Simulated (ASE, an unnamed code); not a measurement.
**A ladder of settings on Zhiqinite (Fddd), TiSi2 (72 atoms)**

One fixed geometry of Zhiqinite (Fddd), TiSi2 (72 atoms) is solved on a ladder of settings. A setting counts as converged where the r.m.s. difference of forces stays under 1 % of the r.m.s. force.

Method: Kohn-Sham DFT, PBE, PAW (set soft_2), plane waves, in the unnamed code.

The database entry behind the starting cell is an old determination (1939), so it need not match the best structure at ambient conditions.

## 1. Starting point

The cell holds 72 atoms: 24 Ti and 48 Si. Cell: a = 14.319 Å, b = 8.236 Å, c = 8.523 Å, α = 90.0°, β = 90.0°, γ = 90.0°. It derives from TiSi2 (Fddd), repeated 3×1×1. TiSi2, space group Fddd, structure from the Crystallography Open Database, 3 x 1 x 1 conventional cells; every coordinate displaced by a Gaussian of 0.06 Å.

## 2. Plane-wave single point

This run is the reference for what follows, at a cutoff of 420 eV.

The input, input.yaml:

```yaml
crystal:
  lattice:
    - [14.319, 0.0, 0.0]
    - [0.0, 8.236, 0.0]
    - [0.0, 0.0, 8.523]
  atoms:
    - { symbol: Ti, position: [0.24474, 0.25387, 0.25648] }
    - { symbol: Ti, position: [0.08873, 0.75132, 0.2396] }
    - { symbol: Ti, position: [0.08211, 0.24631, 0.74464] }
    - { symbol: Ti, position: [0.2518, 0.7519, 0.7556] }
    - { symbol: Ti, position: [0.16381, 0.99635, 0.01276] }
    - { symbol: Ti, position: [0.99575, 0.4944, 0.00644] }
    - { symbol: Ti, position: [0.00027, 0.01297, 0.51401] }
    - { symbol: Ti, position: [0.16493, 0.51266, 0.49057] }
    - { symbol: Si, position: [0.25164, 0.58675, 0.26014] }
    - { symbol: Si, position: [0.08384, 0.42131, 0.25052] }
    - { symbol: Si, position: [0.08126, 0.58315, 0.74402] }
    - { symbol: Si, position: [0.24136, 0.40906, 0.75861] }
    - { symbol: Si, position: [0.1658, 0.66921, 0.00664] }
    - { symbol: Si, position: [0.00581, 0.83758, 0.0025] }
    - { symbol: Si, position: [0.00532, 0.66045, 0.50567] }
    - { symbol: Si, position: [0.16743, 0.84062, 0.50401] }
    - { symbol: Si, position: [0.25503, 0.08741, 0.75425] }
    - { symbol: Si, position: [0.08568, 0.91699, 0.74961] }
    - { symbol: Si, position: [0.08025, 0.08256, 0.25766] }
    - { symbol: Si, position: [0.24388, 0.92483, 0.24662] }
    - { symbol: Si, position: [0.15974, 0.1709, 0.4992] }
    - { symbol: Si, position: [0.99835, 0.32732, 0.5077] }
    - { symbol: Si, position: [0.00806, 0.16847, 0.99921] }
    - { symbol: Si, position: [0.16685, 0.34116, 0.001] }
    - { symbol: Ti, position: [0.58156, 0.26396, 0.24851] }
    - { symbol: Ti, position: [0.41542, 0.74859, 0.2502] }
    - { symbol: Ti, position: [0.40695, 0.24375, 0.75675] }
    - { symbol: Ti, position: [0.58601, 0.75171, 0.7424] }
    - { symbol: Ti, position: [0.50183, 0.00046, 0.01116] }
    - { symbol: Ti, position: [0.32585, 0.50584, 0.00481] }
    - { symbol: Ti, position: [0.32981, 0.99559, 0.50918] }
    - { symbol: Ti, position: [0.50621, 0.50068, 0.49938] }
    - { symbol: Si, position: [0.5919, 0.58368, 0.26574] }
    - { symbol: Si, position: [0.41936, 0.41361, 0.24665] }
    - { symbol: Si, position: [0.41798, 0.57673, 0.74878] }
    - { symbol: Si, position: [0.57995, 0.42396, 0.759] }
    - { symbol: Si, position: [0.4955, 0.65878, 0.99112] }
    - { symbol: Si, position: [0.33578, 0.8445, 0.99793] }
    - { symbol: Si, position: [0.33609, 0.66386, 0.49974] }
    - { symbol: Si, position: [0.49423, 0.83654, 0.50338] }
    - { symbol: Si, position: [0.5896, 0.08354, 0.74663] }
    - { symbol: Si, position: [0.41709, 0.91672, 0.74382] }
    - { symbol: Si, position: [0.41381, 0.08136, 0.24435] }
    - { symbol: Si, position: [0.58408, 0.93395, 0.24895] }
    - { symbol: Si, position: [0.49512, 0.15511, 0.51312] }
    - { symbol: Si, position: [0.33581, 0.32749, 0.49971] }
    - { symbol: Si, position: [0.32651, 0.17216, 0.99838] }
    - { symbol: Si, position: [0.4997, 0.32911, 0.99507] }
    - { symbol: Ti, position: [0.91478, 0.25217, 0.24587] }
    - { symbol: Ti, position: [0.74709, 0.74301, 0.25974] }
    - { symbol: Ti, position: [0.7487, 0.24716, 0.75957] }
    - { symbol: Ti, position: [0.91662, 0.75536, 0.74751] }
    - { symbol: Ti, position: [0.83167, 0.00953, 0.99767] }
    - { symbol: Ti, position: [0.66945, 0.49424, 0.99608] }
    - { symbol: Ti, position: [0.67218, 0.00241, 0.50252] }
    - { symbol: Ti, position: [0.83817, 0.51407, 0.49781] }
    - { symbol: Si, position: [0.91404, 0.57644, 0.24224] }
    - { symbol: Si, position: [0.7544, 0.42094, 0.24814] }
    - { symbol: Si, position: [0.74449, 0.57775, 0.7499] }
    - { symbol: Si, position: [0.91645, 0.40491, 0.73578] }
    - { symbol: Si, position: [0.83339, 0.66442, 0.00391] }
    - { symbol: Si, position: [0.66765, 0.84098, 0.99009] }
    - { symbol: Si, position: [0.66998, 0.68317, 0.51091] }
    - { symbol: Si, position: [0.842, 0.83784, 0.49611] }
    - { symbol: Si, position: [0.91791, 0.0961, 0.7572] }
    - { symbol: Si, position: [0.75208, 0.92619, 0.75072] }
    - { symbol: Si, position: [0.74075, 0.09066, 0.25392] }
    - { symbol: Si, position: [0.91799, 0.92468, 0.25747] }
    - { symbol: Si, position: [0.84041, 0.15312, 0.50178] }
    - { symbol: Si, position: [0.66985, 0.33199, 0.49447] }
    - { symbol: Si, position: [0.67009, 0.15759, 0.00556] }
    - { symbol: Si, position: [0.83518, 0.33147, 0.99769] }
kpoints:
  mp_grid: { grid: [1, 2, 2] }
hamiltonian:
  xc: pbe
scf:
  occupations: { method: gaussian, width: 0.05 }
output:
  forces: true
  stress: true
  populations: intrinsic
  dos:
    method: { smearing: { sigma: 0.08 } }
    de: 0.1
    projected: { site_lists: { Si: [Si], Ti: [Ti] } }
  eigenvalues: true
  write_density: true
  write_potential: true
  volumetric_format: npy
```

Launch:

```
> dft run input.yaml --threads 8 --pin off --max-ram 15872MiB --backend cpu --events-out ev --progress --plain --runs-dir out
```

Numbers of over 12 decimals in the logs are rounded to 6 here.

The program printed:

```text
Engine: dft, aarch64-unknown-linux-gnu
Pseudopotentials: kind: paw
Pseudopotential: Ti, paw, valence charge 12, recommended cutoff 420 eV (normal), Ti.paw
Pseudopotential: Si, paw, valence charge 4, recommended cutoff 420 eV (normal), Si.paw
[... 5 lines on functional and potentials left out ...]
Crystal: 72 atoms, lattice volume = 1005.128 Å³
Basis set: ecut = 420 eV, 19645 PW (Γ), exchange–correlation on 192×120×120 points (8 copies of the dense FFT grid, shifted against one another)
Bands: 312, of which v1, the nominal top of the filled ones, is band 240 counted from 1 (239 counted from 0)
Symmetry: 1 space group operations
Space group: P1 (ITA 1), of the structure as read, at distance tolerance 1.0e-4 Å
k-points: 4
[... 5 lines on functional and potentials left out ...]
Initial density: superposition of atomic densities (neutral atoms: chi_scale 0, normalization atom), corrected by the library's trained network
Initial wavefunctions: pseudopotential atomic-orbital guess
Functional: x = pbe(κ = 0.804, μ = 0.219515), c = pbe(β = 0.066725)
SCF iter   1: F=—  HF=-90546.234135 eV  |F-HF|=—  |Δ(HF+E_count)|=         —  Δρ=5.26e-3  dr2=4.77e-1  ethr=1.77e-3  ⟨swp⟩=5.5  Hψ=5308  notcnv=0  defer=95
preconditioner: auto → Kerker (q_TF=auto, 2.412 Å⁻¹)  [metal: Δε(μ)=0.028 eV  Ē_g=6.364 eV  σ=0.050 eV  W_gap=0.30  n_scr=234 (ndim 8)  ℏωp=19.9 eV  f_vac=0.000  D(μ)=21.63/eV (n_scr^D=132)]
SCF iter   2: F=—  HF=-90546.180771 eV  |F-HF|=—  |Δ(HF+E_count)|=   5.34e-2  Δρ=2.46e-3  dr2=1.02e-1  ethr=9.94e-5  ⟨swp⟩=2.0  Hψ=1600  notcnv=0  defer=232
SCF iter   3: F=—  HF=-90546.168056 eV  |F-HF|=—  |Δ(HF+E_count)|=   1.27e-2  Δρ=7.08e-4  dr2=9.06e-3  ethr=2.13e-5  ⟨swp⟩=2.0  Hψ=1328  notcnv=0  defer=232
SCF iter   4: F=—  HF=-90546.166510 eV  |F-HF|=—  |Δ(HF+E_count)|=   1.55e-3  Δρ=1.41e-4  dr2=3.04e-4  ethr=1.89e-6  ⟨swp⟩=2.0  Hψ=1516  notcnv=0  defer=232
SCF iter   5: F=—  HF=-90546.166508 eV  |F-HF|=—  |Δ(HF+E_count)|=   1.84e-6  Δρ=2.58e-5  dr2=1.19e-5  ethr=6.33e-8  ⟨swp⟩=2.0  Hψ=1568  notcnv=0  defer=232
SCF iter   6: F=—  HF=-90546.166473 eV  |F-HF|=—  |Δ(HF+E_count)|=   3.52e-5  Δρ=6.26e-6  dr2=1.24e-6  ethr=2.48e-9  ⟨swp⟩=2.0  Hψ=1774  notcnv=0  defer=232
SCF iter   7: F=-90546.166473 eV  HF=-90546.166473 eV  |F-HF|=8.45e-8  |Δ(HF+E_count)|=   8.04e-8  Δρ=1.38e-6  dr2=9.24e-8  ethr=2.08e-11  ⟨swp⟩=15.8  Hψ=10124  notcnv=0
SCF 1 converged in 7 iterations: F = -90546.166473 eV  dr2 = 9.24e-8
  greatest PAW one-centre occupation: 0.999 electrons in one spin orbital (limit 2), on the Ti atom at site 51 (counted from 0), in its partial waves of l = 0
SCF converged after 7 iterations
Free energy (F): -90546.166473 eV
Harris-Foulkes:  -90546.166473 eV  (|F-HF|=8.45e-8)
Internal energy: -90546.137730 eV  (E = F + TS)
E sigma→0 (E₀):  -90546.152101 eV
Entropy (-TS):   -0.028743 eV (-0.399 meV/atom)
Fermi energy:    12.562294 eV
--- Per-component energies (eV) ---
  E_band       = -2545.652456
  E_kinetic    = 8657.492176
  E_local      = -24491.735212  (includes V_loc(G=0)·N_el)
  E_nonlocal   = 1410.428456
  E_hartree    = 10707.052126
  E_xc         = -5087.965880
  E_vxc        = -5306.224175  (∫ρ·V_xc dr)
  E_paw        = -49757.992679  (= ΣΔE_a)
  E_vpaw       = -4229.725261  (= ΣTr[D̂ρ^β])
  E_aug_tail   = 0.003156  (compensation charges beyond the density's cutoff)
  E_ewald      = -31983.419873
  E_smearing   = -0.028743  (= −TS)
  E_closure    = 0.000000  (closes the sum)
  Σ components = -90546.166473   (vs F -90546.166473, Δ=0.00e0)
--- Forces (eV/Å), atoms counted from 1 ---
  atom   1  Ti     0.78730742     0.06973449    -0.66939698
  atom   2  Ti    -1.36683674     0.04343528     2.38045039
  atom   3  Ti     0.20352952     0.35802309     1.20909692
  atom   4  Ti    -0.43078186    -0.35661808    -0.73873473
  atom   5  Ti     0.24625465     0.67899227    -1.75920178
  atom   6  Ti     0.76283999     0.59531198    -1.39292059
  atom   7  Ti     0.07295833    -1.41538024    -1.19663561
  atom   8  Ti     0.34073466    -1.21244899     1.65363084
  atom   9  Si     0.19392845     0.23780212    -0.89475445
  atom  10  Si    -0.32904143    -0.34098737    -0.13687430
  atom  11  Si     0.09005058     0.15915914     0.98396371
  atom  12  Si     0.72501308     0.34999614    -1.01755505
  atom  13  Si     0.47017242    -0.50846411    -1.08000168
  atom  14  Si    -1.07342398    -0.04233661    -0.49789043
[...]
atom  71  Si    -0.73759544     0.49352553    -0.03590628
  atom  72  Si    -0.10094481     0.40014685     0.09375013
  max |Σ_I F_I| component: 5.60e-6 eV/Å
--- Stress (GPa, compression-positive) ---
        4.514156      -0.300708      -0.192112
       -0.300707       2.371370      -0.334707
       -0.192112      -0.334707       4.596698
  P = ⅓ Tr σ = 3.8274 GPa (38.274 kbar)
--- Band table (eV) ---
  k-point 0: bands = ["-43.6259", "-43.5951", "-43.5723", "-43.5600", [... 296 levels ...], "15.7522", "15.7549", "15.7925", "15.8198", "15.8401", "15.8576", "15.9115", "15.9194", "15.9433", "15.9686", "16.0012", "16.0282"]
[...]
--- intrinsic populations: 72 sites ---
  site symbol       q [e]
     0     Ti     11.7276
     1     Ti     11.7367
     2     Ti     11.7744
[...]
71     Si      4.1364
  spilling = 0.000000 (of n_electrons = 480.000000)
```

It took 32 s on 8 threads of Arm Neoverse V2, shared host; peak memory 6.2 GiB.

In the SCF lines HF is the Harris–Foulkes energy and dr2 the Hartree energy of the density residual, in eV; the loop may stop once dr2 is under the threshold and the program's other checks hold. Hψ counts applications of the Hamiltonian.

Numbers from this run:

| Quantity | Value |
| --- | --- |
| free energy | -90546.1665 eV |
| free energy per atom | -1257.5856 eV/atom |
| SCF cycles | 7 |
| pressure | 3.827 GPa |
| r.m.s. force component | 0.6983 eV/Å |
| longest force | 2.745 eV/Å |
| Fermi energy | 12.56 eV |
| levels partly filled by over 2 per cent | 8 |

The r.m.s. force component of 0.70 eV/Å and the pressure of 3.8 GPa set the scale for the differences below.

## 3. JTH PAW set (1230 eV)

Another set of potentials is tried, to see how much of the result hangs on them. Both sets freeze the same number of core electrons. Besides, the cutoff goes from 420 to 1230 eV.

This step: Kohn-Sham DFT, PBE, PAW (jth set), plane waves (unnamed code).

input.yaml, the sections that differ from step 2:

```yaml
hamiltonian:
  xc: pbe
  pseudopotentials: { kind: paw, source: jth }
output:
  forces: true
  stress: true
  populations: true
  dos:
    method: { smearing: { sigma: 0.15 } }
    de: 0.1
    projected: { site_lists: { Si: [Si], Ti: [Ti] } }
  eigenvalues: true
# crystal, kpoints, scf: as in step 2
```

The program printed:

```text
Warning: <dir> the checks of this Ti dataset prove no rule for summing its radial tables, as where they were carried onto another mesh than they were made on, and Gregory's rule is taken, under which a leading mesh point left out moves its sums only by what lay on the interval it spanned. [...]
Warning: <dir> the checks of this Si dataset prove no rule for summing its radial tables, as where they were carried onto another mesh than they were made on, and Gregory's rule is taken, under which a leading mesh point left out moves its sums only by what lay on the interval it spanned. [...]
Ti: projections on atomic orbitals take those of the free atom [Ne] 3s2 3p6 3d2 4s2, of charge +0.00 (hamiltonian.pseudopotentials.projection_atoms); the dataset's partial waves leave at most 1.9e-4 of an orbital's norm unspanned inside its sphere
[...]
Crystal: 72 atoms, lattice volume = 1005.128 Å³
Basis set: ecut = 1230 eV, 98455 PW (Γ), exchange–correlation on 432×240×240 points (8 copies of the dense FFT grid, shifted against one another)
Bands: 312, of which v1, the nominal top of the filled ones, is band 240 counted from 1 (239 counted from 0)
Symmetry: 1 space group operations
[...]
k-points: 4
[...]
SCF iter   1: F=—  HF=-90562.407102 eV  |F-HF|=—  |Δ(HF+E_count)|=         —  Δρ=8.92e-2  dr2=1.11e2  ethr=3.10e-3  ⟨swp⟩=6.5  Hψ=7326  notcnv=0  defer=120
[...]
SCF iter   9: F=—  HF=-90535.441110 eV  |F-HF|=—  |Δ(HF+E_count)|=   3.97e-7  Δρ=3.13e-6  dr2=2.01e-7  ethr=5.34e-10  ⟨swp⟩=2.2  Hψ=1839  notcnv=0  defer=235
SCF iter  10: F=-90535.441110 eV  HF=-90535.441110 eV  |F-HF|=2.83e-8  |Δ(HF+E_count)|=   1.59e-8  Δρ=7.01e-7  dr2=1.50e-8  ethr=2.08e-11  ⟨swp⟩=18.0  Hψ=10654  notcnv=0
SCF 1 converged in 10 iterations: F = -90535.441110 eV  dr2 = 1.50e-8
[...]
SCF converged after 10 iterations
Free energy (F): -90535.441110 eV
[...]
Internal energy: -90535.412408 eV  (E = F + TS)
E sigma→0 (E₀):  -90535.426759 eV
Entropy (-TS):   -0.028702 eV (-0.399 meV/atom)
Fermi energy:    12.685324 eV
[...]
Σ components = -90535.441110   (vs F -90535.441110, Δ=0.00e0)
--- Forces (eV/Å), atoms counted from 1 ---
  atom   1  Ti     0.78897476     0.07082688    -0.67041284
  atom   2  Ti    -1.37053421     0.04146686     2.38917022
  atom   3  Ti     0.20506624     0.35804474     1.21237962
  atom   4  Ti    -0.43287573    -0.35841255    -0.73923594
[...]
atom  72  Si    -0.10156369     0.40533958     0.09565083
  max |Σ_I F_I| component: 7.59e-5 eV/Å
--- Stress (GPa, compression-positive) ---
        4.712835      -0.299156      -0.193956
       -0.299156       2.547940      -0.331737
       -0.193956      -0.331737       4.707030
  P = ⅓ Tr σ = 3.9893 GPa (39.893 kbar)
--- Band table (eV) ---
[...]
--- Löwdin populations: 72 sites ---
  site symbol       q [e]
     0     Ti     11.6371
     1     Ti     11.6503
     2     Ti     11.6820
[...]
71     Si      4.0817
  spilling = 0.009879 (of n_electrons = 480.000000)
```

Run time: 2.5 min. Hardware: 8 threads; peak memory 11 GiB; 19 min of CPU time.

The program notes that it cut back its work space to fit the memory limit. Further notices: radial quadrature taken.

Keys that differ from the reference: hamiltonian.pseudopotentials.kind = "paw" and hamiltonian.pseudopotentials.source = "jth".

Forces differ from the reference by 3.6 meV/Å r.m.s., 0.52 % of their size; the pressure by +0.16 GPa. It took 2.5 min and 10 cycles; the reference's time can't be set against it, since the two runs asked for unlike analyses.

## 4. Functional PBEsol

PBEsol restores the gradient expansion of exchange for slowly varying densities and usually gives shorter bonds in solids than PBE.

This step: Kohn-Sham DFT, PBEsol, PAW (set soft_2), plane waves (unnamed code).

input.yaml: that of step 3 with these lines changed.

```diff
@@ -10,4 +10,3 @@
 hamiltonian:
-  xc: pbe
-  pseudopotentials: { kind: paw, source: jth }
+  xc: pbesol
 scf:
```

The program printed:

```text
[...]
Crystal: 72 atoms, lattice volume = 1005.128 Å³
Basis set: ecut = 420 eV, 19645 PW (Γ), exchange–correlation on 192×120×120 points (8 copies of the dense FFT grid, shifted against one another)
Bands: 312, of which v1, the nominal top of the filled ones, is band 240 counted from 1 (239 counted from 0)
Symmetry: 1 space group operations
[...]
k-points: 4
[...]
SCF iter   1: F=—  HF=-89248.787641 eV  |F-HF|=—  |Δ(HF+E_count)|=         —  Δρ=4.96e-3  dr2=4.54e-1  ethr=1.77e-3  ⟨swp⟩=5.5  Hψ=5308  notcnv=0  defer=94
[...]
SCF iter   6: F=—  HF=-89248.689384 eV  |F-HF|=—  |Δ(HF+E_count)|=   8.87e-6  Δρ=5.99e-6  dr2=1.32e-6  ethr=2.89e-9  ⟨swp⟩=2.2  Hψ=1670  notcnv=0  defer=197
SCF iter   7: F=-89248.689384 eV  HF=-89248.689384 eV  |F-HF|=9.29e-8  |Δ(HF+E_count)|=   9.26e-8  Δρ=1.22e-6  dr2=9.90e-8  ethr=2.08e-11  ⟨swp⟩=11.8  Hψ=6649  notcnv=0
SCF 1 converged in 7 iterations: F = -89248.689384 eV  dr2 = 9.90e-8
[...]
SCF converged after 7 iterations
Free energy (F): -89248.689384 eV
[...]
Internal energy: -89248.660965 eV  (E = F + TS)
E sigma→0 (E₀):  -89248.675175 eV
Entropy (-TS):   -0.028419 eV (-0.395 meV/atom)
Fermi energy:    12.466834 eV
[...]
Σ components = -89248.689384   (vs F -89248.689384, Δ=0.00e0)
--- Forces (eV/Å), atoms counted from 1 ---
  atom   1  Ti     0.77017781     0.07078953    -0.66894184
  atom   2  Ti    -1.33005768     0.04696585     2.33829423
  atom   3  Ti     0.17933626     0.35088374     1.18332683
  atom   4  Ti    -0.42368604    -0.34190799    -0.73690296
[...]
atom  72  Si    -0.10138871     0.36241935     0.09429158
  max |Σ_I F_I| component: 8.22e-6 eV/Å
--- Stress (GPa, compression-positive) ---
        0.431746      -0.306657      -0.196996
       -0.306657      -1.616262      -0.333620
       -0.196996      -0.333620       0.477093
  P = ⅓ Tr σ = -0.2358 GPa (-2.358 kbar)
--- Band table (eV) ---
[...]
--- Löwdin populations: 72 sites ---
  site symbol       q [e]
     0     Ti     11.6272
     1     Ti     11.6381
     2     Ti     11.6707
[...]
71     Si      4.0748
  spilling = 0.011153 (of n_electrons = 480.000000)
```

The job ended after 30 s (8 threads; peak memory 6.3 GiB).

Forces differ from the reference by 20 meV/Å r.m.s., 2.9 % of their size; the pressure by -4.1 GPa.

## 5. Accuracy low

The program's preset is set to low. The cutoff stays at 420 eV, so this doesn't test the plane-wave basis.

This step: Kohn-Sham DFT, PBE, PAW (set soft_2), plane waves (unnamed code).

input.yaml: that of step 4 with these lines changed.

```diff
@@ -10,3 +10,3 @@
 hamiltonian:
-  xc: pbesol
+  xc: pbe
 scf:
@@ -22 +22,2 @@
   eigenvalues: true
+accuracy: low
```

The program printed:

```text
[...]
Crystal: 72 atoms, lattice volume = 1005.128 Å³
Basis set: ecut = 420 eV, 19645 PW (Γ), exchange–correlation on 192×120×120 points (8 copies of the dense FFT grid, shifted against one another)
Bands: 312, of which v1, the nominal top of the filled ones, is band 240 counted from 1 (239 counted from 0)
Symmetry: 1 space group operations
[...]
k-points: 4
[...]
SCF iter   1: F=—  HF=-90546.234135 eV  |F-HF|=—  |Δ(HF+E_count)|=         —  Δρ=5.26e-3  dr2=4.77e-1  ethr=1.77e-3  ⟨swp⟩=5.5  Hψ=5308  notcnv=0  defer=95
[...]
SCF iter   7: F=-90546.166473 eV  HF=-90546.166473 eV  |F-HF|=8.49e-8  |Δ(HF+E_count)|=   8.03e-8  Δρ=1.38e-6  dr2=9.28e-8  ethr=2.08e-11  ⟨swp⟩=11.8  Hψ=6902  notcnv=0
SCF 1 converged in 7 iterations: F = -90546.166473 eV  dr2 = 9.28e-8
[...]
SCF converged after 7 iterations
Free energy (F): -90546.166473 eV
[...]
Internal energy: -90546.137730 eV  (E = F + TS)
E sigma→0 (E₀):  -90546.152101 eV
Entropy (-TS):   -0.028743 eV (-0.399 meV/atom)
Fermi energy:    12.562294 eV
[...]
--- Forces (eV/Å), atoms counted from 1 ---
  atom   1  Ti     0.78730876     0.06973440    -0.66939709
  atom   2  Ti    -1.36683602     0.04343524     2.38045041
  atom   3  Ti     0.20353023     0.35802280     1.20909675
  atom   4  Ti    -0.43078107    -0.35661779    -0.73873455
  atom   5  Ti     0.24625561     0.67899240    -1.75920206
  atom   6  Ti     0.76283980     0.59531256    -1.39292046
  atom   7  Ti     0.07295826    -1.41538073    -1.19663510
  atom   8  Ti     0.34073543    -1.21244915     1.65363066
  atom   9  Si     0.19392867     0.23780220    -0.89475435
  atom  10  Si    -0.32904142    -0.34098735    -0.13687435
  atom  11  Si     0.09005060     0.15915935     0.98396363
  atom  12  Si     0.72501317     0.34999577    -1.01755491
  atom  13  Si     0.47017256    -0.50846422    -1.08000176
  atom  14  Si    -1.07342420    -0.04233656    -0.49789057
[...]
atom  71  Si    -0.73759563     0.49352539    -0.03590647
  atom  72  Si    -0.10094492     0.40014705     0.09375017
  max |Σ_I F_I| component: 5.86e-6 eV/Å
--- Stress (GPa, compression-positive) ---
        4.514157      -0.300708      -0.192112
       -0.300708       2.371370      -0.334707
       -0.192112      -0.334707       4.596698
  P = ⅓ Tr σ = 3.8274 GPa (38.274 kbar)
--- Band table (eV) ---
[...]
--- Löwdin populations: 72 sites ---
  site symbol       q [e]
     0     Ti     11.6170
     1     Ti     11.6279
     2     Ti     11.6604
[...]
71     Si      4.0805
  spilling = 0.011084 (of n_electrons = 480.000000)
```

Wall time 30 s (8 threads); peak memory 6.2 GiB; 3.8 min of CPU time.

Forces differ from the reference by 0 meV/Å r.m.s., 0 % of their size. The change had no effect here: energy, forces and cycles are those of the reference.

[end of part 1 of 3]

[Logs are printed without paths, hosts, clocks, repeated set-up lines and the standing remarks that a program may print on its own settings, such as how far it seeks lower states.]

[Hosts, paths, dates, database ids (printed as entryN), source tags and the programs' standing remarks are cut or masked in the printed files.]
